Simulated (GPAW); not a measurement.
An input for GPAW 26.7.0 (Sr2TaGaO6 (I4/m)):

```python
import json
import numpy as np
from gpaw.mpi import world
from gpaw import GPAW

path = [[0.000000, 0.000000, 0.000000],
    [0.000000, 0.000000, 0.062500],
    [0.000000, 0.000000, 0.125000],
    [0.000000, 0.000000, 0.187500],
    [0.000000, 0.000000, 0.250000],
    [0.000000, 0.000000, 0.312500],
    [0.000000, 0.000000, 0.375000],
    [0.000000, 0.000000, 0.437500],
    [0.000000, 0.000000, 0.500000],
    [0.031250, 0.031250, 0.468750],
    [0.062500, 0.062500, 0.437500],
    [0.093750, 0.093750, 0.406250],
    [0.125000, 0.125000, 0.375000],
    [0.156250, 0.156250, 0.343750],
    [0.187500, 0.187500, 0.312500],
    [0.218750, 0.218750, 0.281250],
    [0.250000, 0.250000, 0.250000],
    [0.218750, 0.281250, 0.218750],
    [0.187500, 0.312500, 0.187500],
    [0.156250, 0.343750, 0.156250],
    [0.125000, 0.375000, 0.125000],
    [0.093750, 0.406250, 0.093750],
    [0.062500, 0.437500, 0.062500],
    [0.031250, 0.468750, 0.031250],
    [0.000000, 0.500000, 0.000000],
    [0.000000, 0.437500, 0.000000],
    [0.000000, 0.375000, 0.000000],
    [0.000000, 0.312500, 0.000000],
    [0.000000, 0.250000, 0.000000],
    [0.000000, 0.187500, 0.000000],
    [0.000000, 0.125000, 0.000000],
    [0.000000, 0.062500, 0.000000],
    [0.000000, 0.000000, 0.000000],
    [0.062500, 0.062500, -0.062500],
    [0.125000, 0.125000, -0.125000],
    [0.187500, 0.187500, -0.187500],
    [0.250000, 0.250000, -0.250000],
    [0.312500, 0.312500, -0.312500],
    [0.375000, 0.375000, -0.375000],
    [0.437500, 0.437500, -0.437500],
    [0.500000, 0.500000, -0.500000],
    [0.484335, 0.515665, -0.484335],
    [0.468670, 0.531330, -0.468670],
    [0.453005, 0.546995, -0.453005],
    [0.437340, 0.562660, -0.437340],
    [0.421675, 0.578325, -0.421675],
    [0.406010, 0.593990, -0.406010],
    [0.390345, 0.609655, -0.390345],
    [0.374680, 0.625320, -0.374680],
    [-0.374680, 0.374680, 0.374680],
    [-0.327845, 0.327845, 0.327845],
    [-0.281010, 0.281010, 0.281010],
    [-0.234175, 0.234175, 0.234175],
    [-0.187340, 0.187340, 0.187340],
    [-0.140505, 0.140505, 0.140505],
    [-0.093670, 0.093670, 0.093670],
    [-0.046835, 0.046835, 0.046835],
    [0.000000, 0.000000, 0.000000],
    [-0.000000, 0.000000, 0.500000],
    [-0.031170, 0.031170, 0.500000],
    [-0.062340, 0.062340, 0.500000],
    [-0.093510, 0.093510, 0.500000],
    [-0.124680, 0.124680, 0.500000],
    [-0.155850, 0.155850, 0.500000],
    [-0.187020, 0.187020, 0.500000],
    [-0.218190, 0.218190, 0.500000],
    [-0.249360, 0.249360, 0.500000],
    [0.500000, 0.500000, -0.249360],
    [0.500000, 0.500000, -0.280690],
    [0.500000, 0.500000, -0.312020],
    [0.500000, 0.500000, -0.343350],
    [0.500000, 0.500000, -0.374680],
    [0.500000, 0.500000, -0.406010],
    [0.500000, 0.500000, -0.437340],
    [0.500000, 0.500000, -0.468670],
    [0.500000, 0.500000, -0.500000]]
calc = GPAW('gs.gpw').fixed_density(kpts=path,
    symmetry='off',
    nbands=46,
    convergence={'bands': 42},
    txt='bands.txt')
res = {}
kpts = calc.get_ibz_k_points()
res['kpts'] = kpts
res['eigenvalues'] = [calc.get_eigenvalues(kpt=k) for k in range(len(kpts))]
res['n_electrons'] = calc.get_number_of_electrons()

if world.rank == 0:
    with open('result.json', 'w') as f:
        json.dump(res, f, default=lambda x: x.tolist())
```

```sh
mpirun -n 4 gpaw python run.py
```

**Question.** How long will it take on 4 MPI ranks of Arm Neoverse V2, shared host, and how much memory?

It took 4.3 min; on shared hardware allow 2.2 min to 8.6 min. Peak host memory was 1.4 GiB.

[Paths, hosts, dates, memory and timing lines, banners, echoed tables and standing remarks are left out of the program output.]

[Logs are printed without paths, hosts, clocks, repeated set-up lines and the standing remarks that a program may print on its own settings, such as how far it seeks lower states.]

[Runs of the session that timed out or met a known fault of the program may be left out.]

[Hosts, paths, dates, database ids (printed as entryN), source tags and the programs' standing remarks are cut or masked in the printed files.]
